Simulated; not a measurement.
# How many bands does the GW gap of SnS2 (P6_3mc) need?, part 2 of 2

Wanted: a G0W0 gap for SnS2 (P6_3mc) that is converged in bands and cutoff, or an estimate of the limit.

G0W0 on LDA, plane waves, PAW. Known limits of the many-body steps: not at the basis limit; no spin-orbit coupling; coarse k mesh.

So far. Step 4 (839 empty bands, screening to 200 eV): Against the run with 6×6×2 mesh, 389 empty bands, screening to 120 eV, the gap moves by +0.012 eV.

**5. Changing the frequency model: 6×6×2 mesh, 389 empty bands, screening to 120 eV, plasmon pole**

A plasmon pole stands in for the full frequency dependence of the screening; this run shows what that costs in accuracy. Bands and cutoff differ from the step before, so it is read against an earlier run that matches them.

input.yaml

```yaml
crystal:
  lattice:
    - [3.6329521129, 0.0, 0.0]
    - [-1.8164760564, 3.1462288205, 0.0]
    - [0.0, 0.0, 11.4301507373]
  atoms:
    - { symbol: Sn, position: [0.3333333333, 0.6666666667, 0.6251043855] }
    - { symbol: Sn, position: [0.6666666667, 0.3333333333, 0.1251043855] }
    - { symbol: S, position: [0.6666666667, 0.3333333333, 0.7532371345] }
    - { symbol: S, position: [0.3333333333, 0.6666666667, 0.2532371345] }
    - { symbol: S, position: [0.0, 0.0, -0.00333952] }
    - { symbol: S, position: [0.0, 0.0, 0.49666048] }
kpoints:
  mp_grid: { grid: [6, 6, 2] }
hamiltonian:
  xc: lda
scf:
  occupations: { method: fixed }
gw:
  n_empty_bands: 389
  ecut_chi: 120
  qp_bands: [v2, c2]
  qp_kpoints: band_edges
  screening: { model: godby_needs }
```

Command:

```bash
$ dft run input.yaml --threads 3 --pin off --max-ram 92160MiB --backend cuda --events-out ev --progress --plain --runs-dir out --devices 1 --max-vram 13GiB
```

Numbers of over 12 decimals in the logs are rounded to 6 here.

The log of the run:

```text
GPUs: using 1 of 1 available (devices: 1).
[...]
GPU FFT provider: cuFFT
GPU libraries: cuBLAS 13.8.2, cuFFT 12.4.0, cuSOLVER 12.3.4
Crystal: 6 atoms, lattice volume = 130.648 Å³
Basis set: ecut = 420 eV, 2499 PW (Γ)
Bands: 32, of which v1, the nominal top of the filled ones, is band 26 counted from 1 (25 counted from 0)
Symmetry: 12 space group operations
[...]
k-points: 14 of 72
[...]
1    28      9.4229   -12.5015    -3.5560   -16.7211  0.7876    10.0886    10.0865  root
[...]
12    25      5.7740   -17.4591     2.2605   -14.8118  0.7636     5.3859     5.3872  root
    12    26      6.5831   -18.2943     2.0604   -15.8838  0.7643     6.2322     6.2330  root
    12    27      9.3950   -11.6289    -3.7179   -16.0236  0.7796    10.0734    10.0718  root
    12    28      9.3950   -11.6289    -3.7179   -16.0236  0.7796    10.0734    10.0718  root
[key lines of the parts left out:]
SCF converged after 7 iterations
Free energy (F): -15239.583580 eV
Fermi energy:    6.978454 eV
```

It took 39 s on 1 × NVIDIA H100 80GB HBM3 (shared by 6 runs) with 3 threads of AMD EPYC 7R13 (Zen 3), shared host; peak memory 2.2 GiB; 79 s of CPU time.

This step gave:

```yaml
bands_summed: 415
plasmon_pole_fit_frequency: 23.43 eV
rpa_eps_infinity_on_this_mesh_eigenvalues: 7.867, 9.537, 9.537
plane_waves_in_the_screening_matrix: 411
g0w0_gap_on_the_mesh: 1.746 eV
k_of_the_valence_top: 0, 0, 0
k_of_the_conduction_bottom: 0, -0.5, 0
starting_gap_on_the_mesh: 0.8468 eV
least_direct_g0w0_gap_on_the_computed_points: 2.123 eV
```

Against the run with 6×6×2 mesh, 389 empty bands, screening to 120 eV, the gap moves by +0.03 eV.

**6. Changing the files: 6×6×2 mesh, 389 empty bands, screening to 120 eV, hard PAW files**

Other atomic data (hard PAW) test the pseudisation: the cutoff goes from 420 to 640 eV and the valence electrons from 52 to 68, which opens shells that were frozen.

Edit input.yaml of step 5 so:

```diff
@@ -16,2 +16,3 @@
   xc: lda
+  pseudopotentials: { kind: paw, source: dft }
 scf:
@@ -23,2 +24,2 @@
   qp_kpoints: band_edges
-  screening: { model: godby_needs }
+  screening: { model: contour_deformation }
```

The log of the run:

```text
GPUs: using 1 of 1 available (devices: 1).
[...]
GPU FFT provider: cuFFT
GPU libraries: cuBLAS 13.8.2, cuFFT 12.4.0, cuSOLVER 12.3.4
Crystal: 6 atoms, lattice volume = 130.648 Å³
Basis set: ecut = 640 eV, 4817 PW (Γ)
Bands: 41, of which v1, the nominal top of the filled ones, is band 34 counted from 1 (33 counted from 0)
Symmetry: 12 space group operations
[...]
k-points: 14 of 72
[...]
1    36     10.3319   -12.5123    -3.6627   -16.7342  0.7649    10.8966    10.8911  root
[...]
12    33      6.6814   -17.4583     2.2744   -14.8128  0.7162     6.3057     6.3103  root
    12    34      7.4904   -18.2940     2.0308   -15.8853  0.7318     7.1093     7.1125  root
    12    35     10.3035   -11.6305    -3.8396   -16.0299  0.7490    10.8703    10.8632  root
    12    36     10.3035   -11.6305    -3.8396   -16.0299  0.7490    10.8703    10.8632  root
[key lines of the parts left out:]
SCF converged after 8 iterations
Free energy (F): -22641.355708 eV
Fermi energy:    7.885306 eV
```

Elapsed: 42 s, on 1 × NVIDIA H100 80GB HBM3 (shared by 6 runs) with 3 threads; peak memory 2.1 GiB; 49 s of CPU time.

This step gave:

| Item | Value |
| --- | --- |
| bands summed | 423 |
| RPA ε∞ on this mesh (eigenvalues) | 7.861, 9.535, 9.535 |
| plane waves in the screening matrix | 411 |
| G0W0 gap on the mesh | 1.729 eV |
| k of the valence top | 0, 0, 0 |
| k of the conduction bottom | 0, -0.5, 0 |
| starting gap on the mesh | 0.8484 eV |
| least direct G0W0 gap on the computed points | 2.085 eV |

Against the run with 6×6×2 mesh, 389 empty bands, screening to 120 eV, the gap moves by +0.008 eV.

**7. Side by side**

Times are wall times on 1 × NVIDIA H100 80GB HBM3 (shared by 6 runs) with 3 threads of AMD EPYC 7R13 (Zen 3), shared host, good to a factor of about two.

```
 mesh        files            frequency  bands summed  cutoff (eV)  start (eV)  G0W0 (eV)     time  host memory (GiB)
6×6×2  default PAW  contour deformation           163           60       0.847      1.662     16 s                1.2
6×6×2  default PAW  contour deformation           415          120       0.847      1.721     31 s                1.7
6×6×2  default PAW  contour deformation           865          200       0.847      1.733  1.8 min                3.2
6×6×2  default PAW         plasmon pole           415          120       0.847      1.746     39 s                2.2
6×6×2     hard PAW  contour deformation           423          120       0.848      1.729     42 s                2.1
```

The parts of the quasiparticle energy at the two band edges (eV; QP = start + Σx + Σc − Vxc):

```
      run               edge  start      Σx     Σc     Vxc     Z    QP
163 bands        valence top   6.98  -18.51   2.42  -16.10  0.74  6.99
163 bands  conduction bottom   7.83  -10.58  -3.01  -14.41  0.78  8.65
415 bands        valence top   6.98  -18.51   2.03  -16.10  0.74  6.59
415 bands  conduction bottom   7.83  -10.58  -3.34  -14.41  0.77  8.32
865 bands        valence top   6.98  -18.51   1.84  -16.10  0.73  6.41
865 bands  conduction bottom   7.83  -10.58  -3.52  -14.41  0.77  8.14
```

**8. Summary of results**

| Item | Value |
| --- | --- |
| 163 bands, 60 eV | 1.662 eV |
| 415 bands, 120 eV | 1.721 eV |
| 865 bands, 200 eV | 1.733 eV |
| estimated limit in bands and cutoff | 1.74 eV |
| mesh and start | 6×6×2, LDA |

**Reading.** A line in one over the bands through the two highest rungs gives 1.74 eV, +0.01 eV from the top rung; the pair below gives 1.76 eV, so the series converges faster than that law. The rungs stand 0.08 eV (163 bands), 0.02 eV (415 bands) and 0.01 eV (865 bands) from it. From 163 to 865 bands the gap moves by +0.07 eV while the time grows 6.7-fold. Σc changes by −0.58 eV at the valence top and −0.51 eV at the conduction bottom, so the levels themselves move more than the gap between them. The plasmon-pole model gives +0.03 eV against contour deformation, 3 % of the correction, and saved no time in this program. Hard PAW files move the gap by +0.01 eV at equal bands and cutoff, +0.002 eV of it in the start. The cheapest rung within 0.1 eV of this estimate is that with 163 bands (16 s). The 6×6×2 mesh is coarse for this cell (its supercell is 22 Å along the shortest edge). The RPA ε∞ on it, from the LDA start, is 7.87 and 9.53; such meshes misread the long-range screening, most where the gap is narrow. The many-body steps are scalar-relativistic: spin-orbit coupling is not in them.

[Paths, hosts, dates, memory and timing lines, banners, echoed tables and standing remarks are left out of the program output.]

[Logs are printed without paths, hosts, clocks, repeated set-up lines and the standing remarks that a program may print on its own settings, such as how far it seeks lower states.]

[Runs of the session that timed out or met a known fault of the program may be left out.]

[Cells called generated may have been cut or substituted from an entry of the Crystallography Open Database or the Materials Project.]

[Hosts, paths, dates, database ids (printed as entryN), source tags and the programs' standing remarks are cut or masked in the printed files.]
